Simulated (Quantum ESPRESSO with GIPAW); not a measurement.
**SnS2 (Berndtite-2T): NMR parameters from first principles**

Aim: the magnetic shielding of every site in SnS2 (Berndtite-2T).

Program: Quantum ESPRESSO with GIPAW 8.0dev (patched build). Level of theory: DFT, PBEsol, plane-wave PAW (pslibrary 1.0.0 recipes), scalar-relativistic, GIPAW; a patched development version of the program. Results are calculated unless marked as measured.

**1. The starting structure**

It takes space group P-3m1 (No. 164, trigonal). The conventional cell has a = 3.639 Å, b = 3.639 Å, c = 5.868 Å, α = 90.00°, β = 90.00°, γ = 120.00°. Sn has 6 S at 2.57 Å nearest. Nearest to S lie 3 Sn at 2.57 Å. Farther neighbours and most contacts between anions are not listed.

The cell is an entry of the Crystallography Open Database; it need not be the form that is stable at ambient conditions.

This structure had its atoms relaxed beforehand (DFT, PBEsol, plane-wave PAW (pslibrary 1.0.0 recipes), Quantum ESPRESSO with GIPAW), starting from the database entry, since shieldings follow bond lengths closely.

**2. Self-consistent run**

The shielding is a linear response of the occupied states, which this run provides. It is converged far beyond what an energy needs, since the response uses the wavefunctions themselves. No empty states are asked for: the response is solved without them. The mesh has a spacing of 0.15 Å⁻¹ at most. The PAW files were made with ld1.x from the pslibrary 1.0.0 recipes, with GIPAW reconstruction switched on.

Input file scf.in:

```
&control
  calculation = 'scf'
  prefix = 'x'
  outdir = './tmp/'
  pseudo_dir = './'
/
&system
  ibrav = 0
  nat = 3
  ntyp = 2
  ecutwfc = 55
  ecutrho = 330
  nbnd = 13
/
&electrons
  conv_thr = 1.0d-10
  mixing_beta = 0.7
  electron_maxstep = 100
/
ATOMIC_SPECIES
  Sn 118.710 Sn.pbesol-dn-kjpaw_psl.1.0.0-gipaw.UPF
  S 32.060 S.pbesol-n-kjpaw_psl.1.0.0-gipaw.UPF
CELL_PARAMETERS angstrom
  3.63900000 0.00000000 0.00000000
  -1.81950000 3.15146644 0.00000000
  0.00000000 0.00000000 5.86800000
ATOMIC_POSITIONS crystal
  Sn -0.00000000 -0.00000000 0.00000000
  S 0.66666667 0.33333333 0.74783967
  S 0.33333333 0.66666667 0.25216033
K_POINTS automatic
  14 14 8 0 0 0
```

On the command line:

```sh
mpirun -np 4 pw.x -nk 4 -in scf.in > scf.out
```

Output:

```text
using ibrav=0 with symmetry is DISCOURAGED, use correct ibrav instead

     bravais-lattice index     =            0
     lattice parameter (alat)  =       6.8767  a.u.
     unit-cell volume          =     454.1313 (a.u.)^3
     number of atoms/cell      =            3
     number of atomic types    =            2
     number of electrons       =        26.00
     number of Kohn-Sham states=           13
     kinetic-energy cutoff     =      55.0000  Ry
     charge density cutoff     =     330.0000  Ry
     scf convergence threshold =      1.0E-10
     mixing beta               =       0.7000
     number of iterations used =            8  plain     mixing
     Exchange-correlation= SLA-PW-PSX-PSC
                           (   1   4  10   8   0   0   0)
[...]
Sn               14.00   118.71000     Sn( 1.00)
     S                 6.00    32.06000     S ( 1.00)

     12 Sym. Ops., with inversion, found
[...]
number of k points=   168

     Number of k-points >= 100: set verbosity='high' to print them.

     Dense  grid:    45965 G-vectors     FFT dimensions: (  40,  40,  72)

     Smooth grid:    25025 G-vectors     FFT dimensions: (  36,  36,  54)

     Initial potential from superposition of free atoms

     starting charge      25.9987, renormalised to      26.0000
     Starting wfcs are   17 randomized atomic wfcs

     Self-consistent Calculation

     iteration #  1     ecut=    55.00 Ry     beta= 0.70
     Davidson diagonalization with overlap
     ethr =  1.00E-02,  avg # of iterations =  2.0

     Threshold (ethr) on eigenvalues was too large:
     Diagonalizing with lowered threshold

     Davidson diagonalization with overlap
     ethr =  5.48E-04,  avg # of iterations =  2.0

     total energy              =    -566.56256576 Ry
     estimated scf accuracy    <       0.12910297 Ry

     iteration #  2     ecut=    55.00 Ry     beta= 0.70
     Davidson diagonalization with overlap
     ethr =  4.97E-04,  avg # of iterations =  3.1

     total energy              =    -566.59274410 Ry
     estimated scf accuracy    <       0.12849602 Ry

     iteration #  3     ecut=    55.00 Ry     beta= 0.70
[...]
total energy              =    -566.61744800 Ry
     estimated scf accuracy    <       0.00220713 Ry

[...]
total energy              =    -566.61879561 Ry
[...]
iteration # 10     ecut=    55.00 Ry     beta= 0.70
     Davidson diagonalization with overlap
     ethr =  4.24E-12,  avg # of iterations =  3.8

     total energy              =    -566.61879561 Ry
     estimated scf accuracy    <          1.1E-10 Ry

     iteration # 11     ecut=    55.00 Ry     beta= 0.70
     Davidson diagonalization with overlap
     ethr =  4.32E-13,  avg # of iterations =  3.0

     End of self-consistent calculation
     [one-electron energies left out]

!    total energy              =    -566.61879561 Ry
     total all-electron energy =    -13943.557732 Ry
     estimated scf accuracy    <          2.7E-12 Ry

     The total energy is the sum of the following terms:
     one-electron contribution =     -83.80455900 Ry
     hartree contribution      =      58.71185662 Ry
     xc contribution           =     -57.81657743 Ry
     ewald contribution        =    -118.02299650 Ry
     one-center paw contrib.   =    -365.68651930 Ry

     convergence has been achieved in  11 iterations
[...]
JOB DONE.
```

It took 38 s on 4 MPI ranks of Arm Neoverse V2, shared host; peak memory 0.67 GiB; 2.5 min of CPU time.

It converged in 11 cycles to an estimated accuracy of 3e-12 Ry, on 168 irreducible k-points.

**3. Shieldings**

A uniform field breaks periodicity, so gipaw.x applies it as a wave of small q and takes the limit. It solves for the first-order states, builds the induced current and gets the field at each nucleus by Biot–Savart; the PAW spheres add what the smooth waves miss near the nuclei. pawproj makes the reconstruction use the PAW data sets' own projectors.

Input file nmr.in:

```
&inputgipaw
  job = 'nmr'
  prefix = 'x'
  tmp_dir = './tmp/'
  restart_mode = 'from_scratch'
  verbosity = 'low'
  q_gipaw = 0.01
  spline_ps = .true.
  conv_threshold = 1.0d-11
  use_nmr_macroscopic_shape = .false.
  pawproj(1) = .true.
  pawproj(2) = .true.
/
```

On the command line:

```sh
mpirun -np 4 gipaw.x -in nmr.in > nmr.out
```

Output:

```text
[banner, memory and clock lines left out]
[a note of our patched build left out]

     Parallelizing q-star over 1 images

     IMPORTANT: XC functional enforced from input :
     Exchange-correlation= PBESOL
                           (   1   4  10   8   0   0   0)
     Any further DFT definition will be discarded
     Please, verify this is what you really want

[...]
WARNING: some symmetry operations do not permute x, y and z, so the susceptibility and the shape term are
     wrong: all shieldings move alike (in wurtzite BN nosym gave 13 and 6 ppm more at 3 and 6 points an axis).
     Run pw.x with nosym, and raise the mesh until the susceptibility stays

     alpha_pv=     42.0512 eV

     spline_ps is .false., expect some extrapolation errors

     q-space interpolation up to    66.00 Rydberg

     GIPAW job: nmr
     NMR macroscopic correction: no
[...]
Computing the magnetic susceptibility     isolve=0    ethr=  0.1000E-10
     Starting from scratch
     k-point #    1 of   168      pool #  1    cpu time:       0.8
[...]
End of magnetic susceptibility calculation

     f-sum rule (1st term):
           -24.3245         -0.0000          0.0000
            -0.0000        -24.3245          0.0000
             0.0000          0.0000        -24.3080

     f-sum rule (2nd term):
            -0.2047          0.0000          0.0000
             0.0000         -0.2047          0.0000
             0.0000         -0.0000         -0.2207

     f-sum rule (should be   -24.5278):
           -24.5292         -0.0000          0.0000
            -0.0000        -24.5292          0.0000
             0.0000         -0.0000        -24.5287

[... susceptibilities left out ...]
     Contributions to the NMR chemical shifts: -------------------------------

     Macroscopic shape contribution in ppm:                    0.00
             0.0000          0.0000          0.0000
             0.0000          0.0000          0.0000
             0.0000          0.0000          0.0000

     Core contribution in ppm:

     Atom  1  Sn  pos: (  0.000000  0.000000  0.000000)  core sigma:        5052.50
     Atom  2  S   pos: (  0.500000  0.288675  1.205915)  core sigma:         978.84
     Atom  3  S   pos: ( -0.000000  0.577350  0.406616)  core sigma:         978.84

     Bare contribution in ppm:

     Atom  1  Sn  pos: (  0.000000  0.000000  0.000000)  bare sigma:          93.39
[...]
Atom  2  S   pos: (  0.500000  0.288675  1.205915)  bare sigma:         -42.76
[...]
Atom  3  S   pos: ( -0.000000  0.577350  0.406616)  bare sigma:         -42.76
[...]
Diamagnetic contribution in ppm:

     Atom  1  Sn  pos: (  0.000000  0.000000  0.000000)  dia sigma:         103.41
[...]
Atom  2  S   pos: (  0.500000  0.288675  1.205915)  dia sigma:          -5.74
[...]
Atom  3  S   pos: ( -0.000000  0.577350  0.406616)  dia sigma:          -5.74
[...]
Paramagnetic contribution in ppm:

     Atom  1  Sn  pos: (  0.000000  0.000000  0.000000)  para sigma:        -123.22
[...]
Atom  2  S   pos: (  0.500000  0.288675  1.205915)  para sigma:       -1273.38
[...]
Atom  3  S   pos: ( -0.000000  0.577350  0.406616)  para sigma:       -1273.38
[...]
Paramagnetic US occ-occ contribution in ppm:

     Atom  1  Sn  pos: (  0.000000  0.000000  0.000000)  para_oo sigma:          -5.23
[...]
Atom  2  S   pos: (  0.500000  0.288675  1.205915)  para_oo sigma:          -1.08
[...]
Atom  3  S   pos: ( -0.000000  0.577350  0.406616)  para_oo sigma:          -1.08
[...]
Paramagnetic US L_R Q_R contribution in ppm:

     Atom  1  Sn  pos: (  0.000000  0.000000  0.000000)  para_lq sigma:       -2080.51
[...]
Atom  2  S   pos: (  0.500000  0.288675  1.205915)  para_lq sigma:         144.31
[...]
Atom  3  S   pos: ( -0.000000  0.577350  0.406616)  para_lq sigma:         144.31
[...]
Total NMR chemical shifts in ppm: ---------------------------------------
     (adopting the Simpson convention for anisotropy and asymmetry)-----------

     Atom  1  Sn  pos: (  0.000000  0.000000  0.000000)  Total sigma:        3040.34
          3000.3630         -0.0000          0.0000
            -0.0000       3000.3630          0.0000
             0.0000          0.0000       3120.2963

     Sn      1    anisotropy:    119.93    eta:    0.0000
[...]
Atom  2  S   pos: (  0.500000  0.288675  1.205915)  Total sigma:        -199.82
          -124.3341          0.0000         -0.0000
             0.0000       -124.3341          0.0000
            -0.0000          0.0000       -350.7825

     S       2    anisotropy:   -226.45    eta:    0.0000
[...]
Atom  3  S   pos: ( -0.000000  0.577350  0.406616)  Total sigma:        -199.82
[... its tensor is left out ...]
```

Run time: 12 min. Hardware: 4 MPI ranks; peak memory 0.33 GiB.

The f-sum rule is met to 0.0014 of 24.5 (0.006 %). Converged shieldings require that this miss be small, but a small miss does not prove them. gipaw.x warns that with these symmetry operations the susceptibility and the shape term are unreliable; the other terms are not touched.

From the symmetric part of each tensor, with principal values σ11 ≤ σ22 ≤ σ33: σ_iso is their mean, the span is σ33 − σ11 and the skew 3(σ_iso − σ22)/span. (gipaw.x prints an anisotropy in another convention.)

```tsv
site	atom no.	atoms in cell	σ_iso (ppm)	span (ppm)	skew
Sn	1	1	3040	120	1.00
S	2	2	-199.8	226.4	-1.00
```

The macroscopic shape term is switched off. Differences within the crystal don't depend on it, but shieldings of different compounds can't be compared to better than a few ppm without it.

An axis of order three or more runs through Sn and S, so two principal values coincide and the skew is ±1. In this run the largest span is that of S (site symmetry 3m), with principal values -350.8, -124.3 and -124.3 ppm.

How the isotropic values are made up (ppm). The core part is that of the free atom's core; bare is the current of the smooth valence states; the last two are what the PAW spheres add to the diamagnetic and the paramagnetic current:

```tsv
site	core	bare	reconstruction, dia	reconstruction, para
Sn	5052.5	93.4	103.4	-2209.0
S	978.8	-42.8	-5.7	-1130.2
```

33S also has a quadrupolar coupling here. It is not given: on PAW files the efg job of this gipaw.x leaves out the augmentation charge of neighbouring atoms and can miss by tens of per cent.

**4. NMR parameters by site**

Covalently bonded atoms count as neighbours within 1.18 times the sum of their radii. Otherwise a cation's neighbours lie within 1.2 times its shortest bond (1.3 for large cations, each anion's radius taken off where they differ), and an anion's are the cations that count it.

```tsv
site	atom no.	atoms in cell	surroundings	bonds (Å)	σ_iso (ppm)
Sn	1	1	SnS6	2.570	3040
S	2	2	bound to Sn3	2.570	-199.8
```

**5. Results**

| Quantity | Value |
| --- | --- |
| 119Sn shielding without shape term | 3040 ppm |
| 33S shielding without shape term | -199.8 ppm |

**Reading.** 119Sn has one site (SnS6), with isotropic shielding 3040 ppm (shape term left out). A shift needs a reference, δ = σ_ref − σ, fixed on measured compounds; for 119Sn of this kind at this level too few were at hand, or they scattered too widely about a line, so none is given. No sound run at another cutoff or mesh is at hand, so convergence rests on the f-sum rule and on experience with these files. Spin-orbit coupling is missing, which matters for Sn and for the light atoms bound to such centres. The scalar-relativistic files are used with non-relativistic response operators, which weighs most on the heavy atoms' own shieldings. This build of gipaw.x prints that it is not audited and that its numbers are no references by themselves. It also reports spline_ps as false although the input sets it; why was not traced.

[Banner, clock, file and message-heading lines were taken out of the pw.x and gipaw.x logs.]

[Logs are printed without paths, hosts, clocks, repeated set-up lines and the standing remarks that a program may print on its own settings, such as how far it seeks lower states.]

[Hosts, paths, dates, database ids (printed as entryN), source tags and the programs' standing remarks are cut or masked in the printed files.]

[Where no reference line passes its bar on scatter, no shift is given, so a measured shift of this compound may stand uncompared.]
